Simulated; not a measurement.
## Charge state 0 of Cd_Al in AlN (P6_3mc)

Aim: the structure, spin and electronic states of Cd_Al in AlN (P6_3mc) with charge 0. The model is a cell of 72 host atoms with 1 Al taken out and 1 Cd put in.

Method: plane-wave PAW DFT, r2SCAN; relaxation and single points of a defect supercell.

## Step 1: Set-up

The cell holds 72 atoms: 35 Al, 36 N and 1 Cd. Its edges and angles: a = 9.320 Å, b = 9.320 Å, c = 9.956 Å, α = 90.0°, β = 90.0°, γ = 120.0°. It derives from AlN (space group P6_3mc). Nearest the centre at fractional (0.444, 0.556, 0.500): Cd34 at 0.00 Å, N11 at 1.89 Å, N43 at 1.89 Å, N35 at 1.89 Å, N40 at 1.90 Å, Al9 at 3.07 Å, Al13 at 3.07 Å, Al41 at 3.07 Å.

As a file:

```xyz
72
Lattice="9.3196 0.0000 0.0000 -4.6598 8.0710 0.0000 0.0000 0.0000 9.9565" Properties=species:S:1:pos:R:3 pbc="T T T"
Al    1.5533    0.8968    2.4852
Al    0.0000    1.7936    4.9743
N     1.5533    0.8968    4.3848
N     0.0000    1.7936    1.8957
Al    1.5533    0.8968    7.4634
Al    0.0000    1.7936    9.9525
N     1.5533    0.8968    9.3631
N     0.0000    1.7936    6.8739
Al    0.0000    3.5871    2.4852
Al   -1.5533    4.4839    4.9743
N     0.0000    3.5871    4.3848
N    -1.5533    4.4839    1.8957
Al    0.0000    3.5871    7.4634
Al   -1.5533    4.4839    9.9525
N     0.0000    3.5871    9.3631
N    -1.5533    4.4839    6.8739
Al   -1.5533    6.2774    2.4852
Al   -3.1065    7.1742    4.9743
N    -1.5533    6.2774    4.3848
N    -3.1065    7.1742    1.8957
Al   -1.5533    6.2774    7.4634
Al   -3.1065    7.1742    9.9525
N    -1.5533    6.2774    9.3631
N    -3.1065    7.1742    6.8739
Al    4.6598    0.8968    2.4852
Al    3.1065    1.7936    4.9743
N     4.6598    0.8968    4.3848
N     3.1065    1.7936    1.8957
Al    4.6598    0.8968    7.4634
Al    3.1065    1.7936    9.9525
N     4.6598    0.8968    9.3631
N     3.1065    1.7936    6.8739
Al    3.1065    3.5871    2.4852
Cd    1.5533    4.4839    4.9743
N     3.1065    3.5871    4.3848
N     1.5533    4.4839    1.8957
Al    3.1065    3.5871    7.4634
Al    1.5533    4.4839    9.9525
N     3.1065    3.5871    9.3631
N     1.5533    4.4839    6.8739
Al    1.5533    6.2774    2.4852
Al    0.0000    7.1742    4.9743
N     1.5533    6.2774    4.3848
N     0.0000    7.1742    1.8957
Al    1.5533    6.2774    7.4634
Al    0.0000    7.1742    9.9525
N     1.5533    6.2774    9.3631
N     0.0000    7.1742    6.8739
Al    7.7663    0.8968    2.4852
Al    6.2130    1.7936    4.9743
N     7.7663    0.8968    4.3848
N     6.2130    1.7936    1.8957
Al    7.7663    0.8968    7.4634
Al    6.2130    1.7936    9.9525
N     7.7663    0.8968    9.3631
N     6.2130    1.7936    6.8739
Al    6.2130    3.5871    2.4852
Al    4.6598    4.4839    4.9743
N     6.2130    3.5871    4.3848
N     4.6598    4.4839    1.8957
Al    6.2130    3.5871    7.4634
Al    4.6598    4.4839    9.9525
N     6.2130    3.5871    9.3631
N     4.6598    4.4839    6.8739
Al    4.6598    6.2774    2.4852
Al    3.1065    7.1742    4.9743
N     4.6598    6.2774    4.3848
N     3.1065    7.1742    1.8957
Al    4.6598    6.2774    7.4634
Al    3.1065    7.1742    9.9525
N     4.6598    6.2774    9.3631
N     3.1065    7.1742    6.8739
```

Screening for the image-charge correction: ε∞ = (4.49, 4.49, 4.72), ε0 = (8.15, 8.15, 9.65), computed on the host (DFPT, PBEsol, on the r2SCAN cell), and a cell off the functional's own equilibrium shifts the ionic part.

The cell's shortest repeat is 9.3 Å.

Spin is on, and the cell's moment is fixed at 1 μB.

## Step 2: Relaxing the atoms, r2SCAN

Random displacements of about 0.05 Å break the site symmetry at the start, so that the relaxation can reach a distorted minimum if there is one. Forces are taken at one point at (¼, ¼, ¼). The electron count is odd, so at least one spin is unpaired; this run locks the moment at 1 μB.

Input file q0_M1.relax/input.yaml:

```yaml
crystal:
  lattice:
    - [3.10652185, 3.0e-08, 0.0]
    - [-1.55326095, 2.69032682, 0.0]
    - [0.0, 0.0, 4.97823886]
  atoms:
    - { symbol: Al, position: [0.66666667, 0.33333333, 0.49920333] }
    - { symbol: Al, position: [0.33333333, 0.66666667, 0.99920333] }
    - { symbol: "N", position: [0.66666667, 0.33333333, 0.88079667] }
    - { symbol: "N", position: [0.33333333, 0.66666667, 0.38079667] }
  supercell: [3, 3, 2]
  defects: [{ substitution: { at: 33, symbol: Cd } }]
basis:
  ecutwfc: 500
  xc_grid: 2
hamiltonian:
  xc: r2scan
  pseudopotentials: { kind: paw, paw: { folder: soft_1 } }
kpoints:
  mp_grid: { grid: [1, 1, 1], shift: [0.25, 0.25, 0.25] }
magnetization:
  spin_polarized: true
  initial_magnetization: 1
  spin_locking: { lock_magnetization: hard }
scf:
  occupations: { method: fixed }
  max_iter: 100
output:
  forces: true
  charged_corrections: { epsilon: [4.49, 4.49, 4.72], static_epsilon: [8.15, 8.15, 9.65] }
relax:
  f_tol: 0.02
  max_steps: 80
  random_displacement: { amplitude: 0.05, seed: 2453 }
checkpoint:
  write: "../q0_M1.relax.run"
  compress: false
  write_wavefunctions: true
  write_every: 100000
```

Launch:

```bash
$ dft run input.yaml --threads 4 --pin off --max-ram 7536MiB --backend cpu --events-out ev --progress --plain --runs-dir out
```

Numbers of over 12 decimals in the logs are rounded to 6 here.

The log of the run:

```text
[... repeated set-up lines and file paths are left out, and long positions are rounded to six places ...]
Warning: This run holds its total moment fixed (magnetization.spin_locking.lock_magnetization: hard) and mixes its density by anderson or broyden (scf.mixing.algorithm, typed or taken by auto). [...]
Engine: dft, aarch64-unknown-linux-gnu
Pseudopotentials: kind: paw
Pseudopotential: Al, paw, valence charge 3, recommended cutoff 500 eV (meta_gga), soft_1/Al.paw
Pseudopotential: N, paw, valence charge 5, recommended cutoff 500 eV (meta_gga), soft_1/N.paw
Pseudopotential: Cd, paw, valence charge 20, recommended cutoff 500 eV (meta_gga), soft_1/Cd.paw
Functional definition: r2SCAN
  parameter k0 = 0.174
  parameter k1 = 0.065
  parameter a1 = 4.9479
  exchange = r2scan_x(k0 = k0, k1 = k1, a1 = a1)
  correlation = r2scan_c
Crystal: 72 atoms, lattice volume = 748.907 Å³
Basis set: ecut = 500 eV, 18913 PW (Γ), exchange–correlation on 144×144×150 points (8 copies of the dense FFT grid, shifted against one another)
Bands: 225, of which v1, the nominal top of the filled ones, is band 153 counted from 1 (152 counted from 0)
Symmetry: 1 space group operations
k-points: 1
Non-local potential: Al, projectors of the file, l = 0: 2, l = 1: 2, l = 2: 1
Non-local potential: N, projectors of the file, l = 0: 2, l = 1: 2, l = 2: 1
Non-local potential: Cd, projectors of the file, l = 0: 3, l = 1: 2, l = 2: 2, l = 3: 1
PAW form: soft (Blöchl's): semilocal exchange-correlation on the pseudo side does not see the compensation charge
PAW frozen core: Al, regenerated for the run's functional (the file was generated under x = pbe(κ = 0.804, μ = 0.219515), c = pbe(β = 0.066725))
PAW frozen core: N, regenerated for the run's functional (the file was generated under x = pbe(κ = 0.804, μ = 0.219515), c = pbe(β = 0.066725))
PAW frozen core: Cd, regenerated for the run's functional (the file was generated under x = pbe(κ = 0.804, μ = 0.219515), c = pbe(β = 0.066725))
PAW one-centre angular grid: Al, 302 points (default); XC on 160 Gauss nodes
PAW one-centre angular grid: N, 302 points (default); XC on 160 Gauss nodes
PAW one-centre angular grid: Cd, 590 points (default); XC on 160 Gauss nodes
Initial density: superposition of atomic densities (chi_scale 0.1, normalization cell, long waves kept (reshape's long-wave potential 0.44 eV rms))
Starting moments: Σ|m| = 1 μB on 72 of 72 sites
Initial wavefunctions: pseudopotential atomic-orbital guess
Functional: x = r2scan, c = r2scan; τ floored in thin density (d = 2e-4 eV/Å³)
SCF iter   1: F=—  HF=-41180.429102 eV  |F-HF|=—  |Δ(HF+E_count)|=         —  Δρ=6.77e-2 (↑6.77e-2 ↓6.64e-2)  dr2=1.72e2  dr2_τ=4.75e0  dr2_m=2.10e-2  M=1.000 μB ∫|m|=1.002 μB  β_m=1.20  ethr=3.10e-3  ⟨swp⟩=5.0  Hψ=1444  notcnv=0  defer=134
preconditioner: auto → Resta (q_TF=auto, 2.349 Å⁻¹)  ε∞=3.3  [insulator: Δε(μ)=0.086 eV  Ē_g=15.358 eV  n_scr=162 (ndim 8)  ℏωp=23.4 eV  f_vac=0.000  ε∞_Penn≈3.3]
spin=Collinear: Resta preconditioning applied to the charge; magnetization (m = ρ↑ − ρ↓) channel mixes plain (no charge-response kernel on spin).
SCF iter   2: F=—  HF=-41146.538773 eV  |F-HF|=—  |Δ(HF+E_count)|=    3.39e1  Δρ=3.57e-2 (↑3.50e-2 ↓3.57e-2)  dr2=4.65e1  dr2_τ=3.91e-1  dr2_m=1.46e-1  M=1.000 μB ∫|m|=1.206 μB  β_m=1.20  ethr=3.10e-3  ⟨swp⟩=3.0  Hψ=788  notcnv=0  defer=140  κ⁻¹=1.0e0(r=1)
SCF iter   3: F=—  HF=-41141.777731 eV  |F-HF|=—  |Δ(HF+E_count)|=    4.76e0  Δρ=1.81e-2 (↑1.81e-2 ↓1.77e-2)  dr2=6.18e0  dr2_τ=7.95e-2  dr2_m=5.82e-2  M=1.000 μB ∫|m|=1.249 μB  β_m=1.20  ethr=3.10e-3  ⟨swp⟩=2.5  Hψ=700  notcnv=0  defer=139  κ⁻¹=7.9e-2(r=2)
SCF iter   4: F=—  HF=-41142.606169 eV  |F-HF|=—  |Δ(HF+E_count)|=   8.28e-1  Δρ=1.22e-2 (↑1.21e-2 ↓1.22e-2)  dr2=2.24e0  dr2_τ=3.27e-2  dr2_m=6.47e-3  M=1.000 μB ∫|m|=1.173 μB  β_m=1.20  ethr=2.03e-3  ⟨swp⟩=2.5  Hψ=547  notcnv=0  defer=138  κ⁻¹=8.2e-3(r=3)
SCF iter   5: F=—  HF=-41142.774693 eV  |F-HF|=—  |Δ(HF+E_count)|=   1.69e-1  Δρ=3.57e-3 (↑3.57e-3 ↓3.52e-3)  dr2=1.88e-1  dr2_τ=5.04e-3  dr2_m=9.84e-3  M=1.000 μB ∫|m|=1.176 μB  β_m=1.20  ethr=7.35e-4  ⟨swp⟩=2.0  Hψ=395  notcnv=0  defer=139  κ⁻¹=2.7e-3(r=4)
SCF iter   6: F=—  HF=-41142.828413 eV  |F-HF|=—  |Δ(HF+E_count)|=   5.37e-2  Δρ=1.18e-3 (↑1.10e-3 ↓1.18e-3)  dr2=2.01e-2  dr2_τ=5.41e-4  dr2_m=1.43e-3  M=1.000 μB ∫|m|=1.153 μB  β_m=1.20  ethr=6.16e-5  ⟨swp⟩=2.0  Hψ=579  notcnv=0  defer=141  κ⁻¹=4.3e-4(r=5)
SCF iter   7: F=—  HF=-41142.832069 eV  |F-HF|=—  |Δ(HF+E_count)|=   3.66e-3  Δρ=7.35e-4 (↑7.06e-4 ↓7.35e-4)  dr2=8.28e-3  dr2_τ=1.69e-4  dr2_m=8.30e-5  M=1.000 μB ∫|m|=1.151 μB  β_m=1.20  ethr=6.58e-6  ⟨swp⟩=2.0  Hψ=599  notcnv=0  defer=141  κ⁻¹=5.7e-5(r=6)
SCF iter   8: F=—  HF=-41142.832732 eV  |F-HF|=—  |Δ(HF+E_count)|=   6.64e-4  Δρ=3.73e-4 (↑3.48e-4 ↓3.73e-4)  dr2=1.98e-3  dr2_τ=3.96e-5  dr2_m=4.78e-5  M=1.000 μB ∫|m|=1.152 μB  β_m=1.20  ethr=2.72e-6  ⟨swp⟩=2.5  Hψ=754  notcnv=0  defer=141  κ⁻¹=7.4e-6(r=7)
SCF iter   9: F=—  HF=-41142.833197 eV  |F-HF|=—  |Δ(HF+E_count)|=   4.65e-4  Δρ=1.60e-4 (↑1.43e-4 ↓1.60e-4)  dr2=4.24e-4  dr2_τ=6.54e-6  dr2_m=7.89e-6  M=1.000 μB ∫|m|=1.151 μB  β_m=1.20  ethr=6.50e-7  ⟨swp⟩=2.5  Hψ=619  notcnv=0  defer=141  κ⁻¹=3.0e-6(r=8)
SCF iter  10: F=—  HF=-41142.833336 eV  |F-HF|=—  |Δ(HF+E_count)|=   1.39e-4  Δρ=4.21e-5 (↑4.21e-5 ↓4.02e-5)  dr2=4.03e-5  dr2_τ=5.90e-7  dr2_m=1.48e-6  M=1.000 μB ∫|m|=1.151 μB  β_m=1.20  ethr=1.39e-7  ⟨swp⟩=2.0  Hψ=573  notcnv=0  defer=141  κ⁻¹=1.1e-6(r=8)
SCF iter  11: F=—  HF=-41142.833337 eV  |F-HF|=—  |Δ(HF+E_count)|=   7.94e-7  Δρ=2.69e-5 (↑2.56e-5 ↓2.69e-5)  dr2=1.55e-5  dr2_τ=2.41e-7  dr2_m=1.42e-7  M=1.000 μB ∫|m|=1.151 μB  β_m=1.20  ethr=3.28e-9  ⟨swp⟩=3.0  Hψ=1068  notcnv=0  κ⁻¹=2.7e-6(r=8)
SCF iter  12: F=—  HF=-41142.833331 eV  |F-HF|=—  |Δ(HF+E_count)|=   5.72e-6  Δρ=1.15e-5 (↑1.14e-5 ↓1.15e-5)  dr2=1.76e-6  dr2_τ=5.94e-8  dr2_m=9.64e-8  M=1.000 μB ∫|m|=1.151 μB  β_m=1.20  ethr=3.28e-9  ⟨swp⟩=3.0  Hψ=1060  notcnv=0  κ⁻¹=1.2e-6(r=8)
SCF iter  13: F=-41142.833331 eV  HF=-41142.833331 eV  |F-HF|=2.50e-8  |Δ(HF+E_count)|=   4.87e-9  Δρ=6.11e-6 (↑5.70e-6 ↓6.11e-6)  dr2=4.51e-7  dr2_τ=1.47e-8  dr2_m=2.78e-8  M=1.000 μB ∫|m|=1.151 μB  ethr=5.76e-10  ⟨swp⟩=2.5  Hψ=765  notcnv=0
SCF 1 converged in 13 iterations: F = -41142.833331 eV  dr2 = 4.51e-7
  greatest PAW one-centre occupation: 1.002 electrons in one spin orbital (limit 2), on the Cd atom at site 33 (counted from 0), in its partial waves of l = 0
relax step   1: F+E_penalty+E_count = -41142.83333110 eV  Δ(F+E_penalty+E_count) = +0.000e0 eV  max|allowed force component| = 7.787e0 eV/Å  Δτ_max = 0.0000 Å  (13 SCF iters, dr2 threshold 1.00e-5 eV, accepted)
[... the SCF cycles and remarks between the steps are left out from here to the last step ...]
relax step   2: F+E_penalty+E_count = -41146.77522681 eV  Δ(F+E_penalty+E_count) = -3.942e0 eV  max|allowed force component| = 2.180e0 eV/Å  Δτ_max = 0.1833 Å  (9 SCF iters, dr2 threshold 1.00e-4 eV, accepted)
relax step   3: F+E_penalty+E_count = -41147.57234872 eV  Δ(F+E_penalty+E_count) = -7.971e-1 eV  max|allowed force component| = 1.213e0 eV/Å  Δτ_max = 0.2000 Å  (8 SCF iters, dr2 threshold 1.00e-4 eV, accepted)
relax step   4: F+E_penalty+E_count = -41147.70646350 eV  Δ(F+E_penalty+E_count) = -1.341e-1 eV  max|allowed force component| = 4.551e-1 eV/Å  Δτ_max = 0.2000 Å  (12 SCF iters, dr2 threshold 1.00e-4 eV, accepted)
relax step   5: F+E_penalty+E_count = -41147.73068140 eV  Δ(F+E_penalty+E_count) = -2.422e-2 eV  max|allowed force component| = 8.605e-2 eV/Å  Δτ_max = 0.0466 Å  (9 SCF iters, dr2 threshold 2.92e-5 eV, accepted)
relax step   6: F+E_penalty+E_count = -41147.73306840 eV  Δ(F+E_penalty+E_count) = -2.387e-3 eV  max|allowed force component| = 1.442e-2 eV/Å  Δτ_max = 0.0061 Å  (9 SCF iters, dr2 threshold 4.63e-7 eV, accepted)
iter 1 solved again at ethr=3.96e-12 eV; its pass at ethr=3.10e-3 eV (dr2=1.21e-8 eV) is discarded
SCF iter   1: F=—  HF=-41147.733068 eV  |F-HF|=—  |Δ(HF+E_count)|=         —  Δρ=8.99e-7 (↑8.52e-7 ↓8.99e-7)  dr2=1.21e-8  dr2_τ=2.26e-10  dr2_m=4.40e-10  M=1.000 μB ∫|m|=1.191 μB  β_m=1.20  ethr=3.96e-12  ⟨swp⟩=2.0  Hψ=1036  notcnv=0  defer=132
SCF iter   2: F=-41147.733068 eV  HF=-41147.733068 eV  |F-HF|=4.61e-9  |Δ(HF+E_count)|=   4.79e-9  Δρ=6.35e-7 (↑6.12e-7 ↓6.35e-7)  dr2=6.90e-9  dr2_τ=8.12e-11  dr2_m=3.45e-11  M=1.000 μB ∫|m|=1.191 μB  ethr=3.96e-12  ⟨swp⟩=2.0  Hψ=763  notcnv=0
SCF 7 converged in 2 iterations: F = -41147.733068 eV  dr2 = 6.90e-9
relax step   7: F+E_penalty+E_count = -41147.73306840 eV  Δ(F+E_penalty+E_count) = -1.077e-9 eV  max|allowed force component| = 1.442e-2 eV/Å  Δτ_max = 0.0000 Å  (2 SCF iters, accepted)
NSCF: frozen V_eff on 1 k-points
the band table was solved once a step of the walk had ended and its energy, with any forces and stress, was formed, with the checks that follow a solve (2392 applications of the Hamiltonian). They found nothing against the state; [...]
iter 1 solved again at ethr=2.25e-12 eV; its pass at ethr=3.10e-3 eV (dr2=6.87e-9 eV) is discarded
SCF iter   1: F=—  HF=-41147.733068 eV  |F-HF|=—  |Δ(HF+E_count)|=         —  Δρ=6.35e-7 (↑6.11e-7 ↓6.35e-7)  dr2=6.87e-9  dr2_τ=8.13e-11  dr2_m=3.55e-11  M=1.000 μB ∫|m|=1.191 μB  β_m=1.20  ethr=2.25e-12  ⟨swp⟩=3.0  Hψ=1549  notcnv=0
SCF iter   2: F=-41147.733068 eV  HF=-41147.733068 eV  |F-HF|=3.00e-9  |Δ(HF+E_count)|=   2.29e-9  Δρ=4.64e-7 (↑4.62e-7 ↓4.64e-7)  dr2=3.88e-9  dr2_τ=4.37e-11  dr2_m=1.52e-12  M=1.000 μB ∫|m|=1.191 μB  ethr=2.25e-12  ⟨swp⟩=2.0  Hψ=763  notcnv=0
SCF 8 converged in 2 iterations: F = -41147.733068 eV  dr2 = 3.88e-9
NSCF: frozen V_eff on 1 k-points
the band table was solved once a step of the walk had ended and its energy, with any forces and stress, was formed, with the checks that follow a solve (1623 applications of the Hamiltonian). They found nothing against the state; [...]
SCF converged after 2 iterations
Stability not checked: this state was not tested for a lower state beside it, because the mixer in use, unlike msr1, does not test its closes by its own steps (another_mixer; see scf.mixing.algorithm and scf.lower_state_search)
Magnetization: 1.0000 μB (153.0000 up, 152.0000 down)
Absolute magnetization: 1.1963 μB (∫|ρ↑−ρ↓|, with the PAW one-centre terms)
Spin contamination: 0.0059 ħ² per cell (⟨S²⟩ above its minimum at these occupations)
Per-site moments (μB) at R_I (Å): [(4.957845079792552e-5, 0.776740), (-0.000156599, 0.753961), (0.00170262, 0.778299), [... 69 left out ...]
Free energy (F): -41147.733068 eV
Harris-Foulkes:  -41147.733068 eV  (|F-HF|=3.00e-9)
Internal energy: -41147.733068 eV  (E = F + TS)
E sigma→0 (E₀):  -41147.733068 eV
Fermi energy:    7.516282 (↑ 7.387831, ↓ 7.516282) eV
--- Per-component energies (eV) ---
  E_band       = -42.506319
  E_kinetic    = 6104.437702
  E_local      = -12443.435921  (includes V_loc(G=0)·N_el)
  E_nonlocal   = 1686.616442
  E_hartree    = 5131.658988
  E_xc         = -3582.996923
  E_vxc        = -4432.810804  (∫ρ·V_xc dr)
  E_paw        = -25426.072198  (= ΣΔE_a)
  E_vpaw       = -1460.501053  (= ΣTr[D̂ρ^β])
  E_aug_tail   = 0.000366  (compensation charges beyond the density's cutoff)
  E_vtau       = 239.869015  (kinetic-family band-sum trace: ∫τ·v_τ [+ j·A + Jᵃ·Aᵃ] dr)
  E_ewald      = -12614.208644
  E_core_change = -3.732881  (= ΣΔE_core)
  E_smearing   = -0.000000  (= −TS)
  E_closure    = 0.000000  (closes the sum)
  Σ components = -41147.733068   (vs F -41147.733068, Δ=0.00e0)
--- Forces (eV/Å), atoms counted from 1 ---
  atom   1  Al     0.00441476     0.00427518     0.00345409
  atom   2  Al     0.00670693     0.00210154     0.00146606
  [... 6 atoms left out ...]
  atom   9  Al     0.00702329     0.00511189    -0.01467266
  [... 1 atom left out ...]
  atom  11  N     -0.00629628    -0.00431652     0.00962149
  [... 1 atom left out ...]
  atom  13  Al     0.00324353    -0.00028373     0.00411789
  [... 20 atoms left out ...]
  atom  34  Cd    -0.00298589    -0.00465825     0.00568710
  atom  35  N     -0.00276168     0.00431623    -0.00243956
  [... 1 atom left out ...]
  atom  37  Al     0.00293882    -0.00246004    -0.00189136
  [... 2 atoms left out ...]
  atom  40  N     -0.01357791    -0.00004819    -0.00842263
  atom  41  Al    -0.00337022    -0.00182989    -0.00329482
  [... 1 atom left out ...]
  atom  43  N      0.00279204     0.00257241     0.00020139
  [... 1 atom left out ...]
  atom  45  Al     0.00062230    -0.00007504     0.00246726
  [... 27 atoms left out ...]
  max |Σ_I F_I| component: 1.81e-2 eV/Å
--- Band table (eV) ---
  k-point 0 ↑: bands = ["-96.0344", "-56.3125", "-56.1410", "-56.1306", [... 217 left out ...] "18.0761", "18.2294", "18.2733", "18.3637"]
  k-point 0 ↓: bands = ["-95.9555", "-56.1906", "-56.0844", "-56.0807", [... 217 left out ...] "18.0898", "18.2608", "18.3056", "18.3766"]
--- Relaxed structure (7 steps of the walk, 7 accepted, 0 SCFs on fresh bases) ---
  F+E_penalty+E_count = -41147.73306840 eV   max|allowed force component| = 1.442e-2 eV/Å
  atoms:
    - { symbol: Al, position: [0.222527, 0.110903, 0.249710] }
    - { symbol: Al, position: [0.108125, 0.219238, 0.499510] }
    [... 6 atoms left out ...]
    - { symbol: Al, position: [0.218242, 0.442091, 0.247686] }
    [... 1 atom left out ...]
    - { symbol: N, position: [0.192831, 0.429250, 0.433498] }
    [... 1 atom left out ...]
    - { symbol: Al, position: [0.216158, 0.441081, 0.753239] }
    [... 20 atoms left out ...]
    - { symbol: Cd, position: [0.444341, 0.556103, 0.495519] }
    - { symbol: N, position: [0.569989, 0.430215, 0.433893] }
    [... 1 atom left out ...]
    - { symbol: Al, position: [0.559364, 0.441069, 0.753560] }
    [... 2 atoms left out ...]
    - { symbol: N, position: [0.445407, 0.555498, 0.717672] }
    - { symbol: Al, position: [0.558087, 0.781874, 0.247567] }
    [... 1 atom left out ...]
    - { symbol: N, position: [0.571158, 0.807737, 0.433690] }
    [... 1 atom left out ...]
    - { symbol: Al, position: [0.559467, 0.784424, 0.753457] }
    [... 27 atoms left out ...]
```

Wall time 4.4 min (4 threads of Arm Neoverse V1, shared host); peak memory 2.8 GiB.

Step by step:

```tsv
step	energy less that of the first step (eV)	largest force component (eV/Å)
1	0.0000	7.7871
2	-3.9419	2.1799
3	-4.7390	1.2130
4	-4.8731	0.4551
5	-4.8973	0.0860
6	-4.8997	0.0144
7	-4.8997	0.0144
```

The atoms that moved most (Å, from the sites as typed, ahead of the random displacement, the mean shift of all atoms taken out):

```tsv
atom	dx	dy	dz	length
N40	0.005	0.000	0.270	0.270
N43	0.002	0.242	-0.068	0.252
N11	-0.207	-0.122	-0.070	0.250
N35	0.197	-0.114	-0.066	0.237
Al37	0.047	-0.027	0.038	0.066
Al45	0.001	0.054	0.037	0.066
Al13	-0.045	-0.027	0.035	0.063
Cd34	-0.008	0.005	-0.042	0.043
```

The largest force component ends at 0.0144 eV/Å, within the tolerance of 0.02 eV/Å. The energy fell by 4.90 eV, counted from the randomly displaced start.

Neighbours of Cd34 at the end:

```tsv
atom	distance (Å)
N35	2.121
N11	2.122
N43	2.122
N40	2.212
N36	3.012
Al41	3.068
Al9	3.069
Al33	3.075
Al10	3.128
Al42	3.128
```

[end of part 1 of 2]

[Logs are printed without paths, hosts, clocks, repeated set-up lines and the standing remarks that a program may print on its own settings, such as how far it seeks lower states.]

[Hosts, paths, dates, database ids (printed as entryN), source tags and the programs' standing remarks are cut or masked in the printed files.]

[A defect's name tells the site on which it was built; relaxed atoms can leave that site.]

[For some hosts the program warned that the k-mesh of the response run may be too coarse for force constants and the static dielectric constant; such warnings are not shown here.]
